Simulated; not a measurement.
# The (311) face of bcc K (18-atom slab): surface electronic structure, part 2 of 2

How far below the vacuum do the levels of the (311) face of bcc K (18-atom slab) lie, and where along the normal do they sit?

DFT, LDA, plane-wave PAW, default files, scalar-relativistic.

So far: Set-up; Layer-resolved bands, DOS and potential.

## Step 2: Layer-resolved bands, DOS and potential (continued)

Simulated valence spectra by photon energy, shown to 13 eV, since a deeper line would dwarf them at some energies; the 100 % can be that line's tail at the edge; this run's widths, added to any smearing of the DOS itself: Gaussian 0.6 eV, Lorentzian 0.1 eV plus 0.03 an eV of depth. Intensity against binding energy, zero at the Fermi level; values in % of the maximum within 13 eV:

```
binding energy (eV)  21.2 eV  150 eV  1253.6 eV  1486.7 eV  5414.7 eV
                 -1     1.47    3.15       3.84       3.81       2.07
                  0     60.4    26.7       56.2       61.2       60.2
                  1     81.8    34.6       76.2       83.1       83.1
                  2     27.2    13.9       28.6       30.9       29.3
                  3     1.31    4.95       5.58       5.43       2.40
                  4    0.425    5.42       5.57       5.29       1.68
                  5    0.225    6.38       6.41       6.06       1.72
                  6    0.141    7.72       7.70       7.25       1.96
                  7   0.0968    9.59       9.52       8.96       2.37
                  8   0.0708    12.2       12.1       11.4       2.98
                  9   0.0540    16.2       16.0       15.1       3.91
                 10   0.0426    22.4       22.3       20.9       5.39
                 11   0.0345    33.2       33.0       31.0       7.97
                 12        -    54.1       53.9       50.7       13.0
```

Maxima picked by a test of local sharpness, so broad peaks and shoulders can be missing; peaks within 0.45 eV of a curve's cut are left out. Valence peaks, by row:

```
photon energy (eV)  binding energy (eV)  height (% of the maximum within 13 eV)  main shell  its share (%)
              21.2                  0.5                                     100        K 4s          98.54
               150                15.65                                    5464        K 3p          99.99
               150                  0.5                                   41.96        K 4s          89.24
              1254                15.65                                    5405        K 3p          99.97
              1254                  0.5                                   91.58        K 4s           95.6
              1487                15.65                                    5079        K 3p          99.97
              1487                  0.5                                     100        K 4s          96.22
              5415                 15.6                                    1303        K 3p          99.88
              5415                  0.5                                     100        K 4s          99.05
```

The planar mean, electrostatic potential oscillates, so the rows of the table below give means over windows of 1 Å about each position, cut where the curve ends. Its maxima inside the range that stand out by 2 % of the span (Å: eV): 10.6: -0.235, 14.1: -0.499, 16.8: -0.235. Its minima: 8.4: -1.26, 11.7: -1.19, 15.7: -1.19, 19.0: -1.26.

From the Fermi level. The planar mean, electrostatic potential by z; means over each step:

```
z (Å)  planar mean, electrostatic potential (eV)
    0                                       2.37
    1                                       2.37
    2                                       2.37
    3                                       2.37
    4                                       2.36
    5                                       2.32
    6                                       2.12
    7                                       1.12
    8                                     -0.909
    9                                      -1.18
   10                                     -0.659
   11                                     -0.573
   12                                     -0.990
   13                                     -0.579
   14                                     -0.544
   15                                     -0.786
   16                                     -0.915
   17                                     -0.415
   18                                      -1.06
   19                                      -1.19
   20                                      0.259
   21                                       1.91
   22                                       2.27
   23                                       2.35
   24                                       2.37
   25                                       2.37
   26                                       2.37
   27                                       2.37
```

Recipe: projected DOS times atomic cross section and asymmetry factor (linear light, 10° from the polarisation), occupied states only, Fermi edge at 300 K, a Lorentzian width of 0.1 eV growing by 0.03 eV per eV of binding energy, and a resolution of 0.6 eV. Each atom is damped by exp[−depth/(λ cos θ)], θ = 0° from the normal, λ from the universal curve. Curves are cut 10 eV under the photon energy, above any shell that the free atom's threshold puts out of reach, or at the lower edge of the window: 11.2 eV at 21.2 eV, 17.9 eV at 150 eV, 17.9 eV at 1253.6 eV, 17.9 eV at 1486.7 eV and 17.9 eV at 5414.7 eV. A star in tables and legends marks shells that hold the states left over by the projection (0.4 % of the filled ones), a stand-in for orbitals that the files don't project on. Matrix elements of the solid and inelastic losses aren't modelled, nor non-dipole terms, which matter above 3 keV.

How the area divides among the shells (%):

```
shell  21.2 eV  150 eV  1253.6 eV  1486.7 eV  5414.7 eV
 K 4s     98.8     0.8        2.0        2.3        8.8
 K 3p      0.0    99.1       98.0       97.7       91.2
```

Cross sections used, in Mb an electron:

```
shell  21.2 eV  150 eV  1253.6 eV  1486.7 eV  5414.7 eV
 K 4s    0.052  0.0058     1.3e-4     9.0e-5     4.5e-6
 K 3p        -    0.13     0.0013     8.2e-4     1.4e-5
```

Regions along c: top from 17.5 to 23.7 Å, middle from 11.5 to 15.9 Å.

The largest force component on a free atom is 0.009 eV/Å, so the atoms are at rest for these settings too. At the Fermi level the DOS is 16.03 states/eV a cell, and on the broadened curves K 4s holds 90 % of the total there.

## Step 3: Summary of results

| Quantity | Value |
| --- | --- |
| work function | 2.37 eV |

In words: The Fermi level of the (311) face of bcc K (18-atom slab) lies 2.37 eV below the vacuum. Only the strongest levels a point were stored, too few to count surface states. At 21.2 eV the valence spectrum has its highest listed peak within 10.8 eV at 0.5 eV (K 4s). At 1486.7 eV the valence spectrum has its highest listed peak within 13 eV at 0.5 eV (K 4s), and the deeper K 3p line at 15.7 eV is higher still (without the spin–orbit splitting that a measurement shows). The shell named is the one with most of the intensity, cross sections included, not always the one with most states there. The slab's own atoms span 11.9 Å, so bulk bands appear as a few quantum-well levels, and states of the two faces can mix.

Measured cost: 3.9 min on 8 threads of Arm Neoverse V2, shared host (SCF, states at listed k-points and DOS, LDA, K, 18 atoms, k-mesh 8×8×1, cutoff 420 eV).

[Logs are printed without paths, hosts, clocks, repeated set-up lines and the standing remarks that a program may print on its own settings, such as how far it seeks lower states.]

[Hosts, paths, dates, database ids (printed as entryN), source tags and the programs' standing remarks are cut or masked in the printed files.]

[Maps of the electrostatic potential energy from the program leave out the sawtooth potential of an applied field or a dipole correction, so their vacuum need not be flat; work functions include it.]
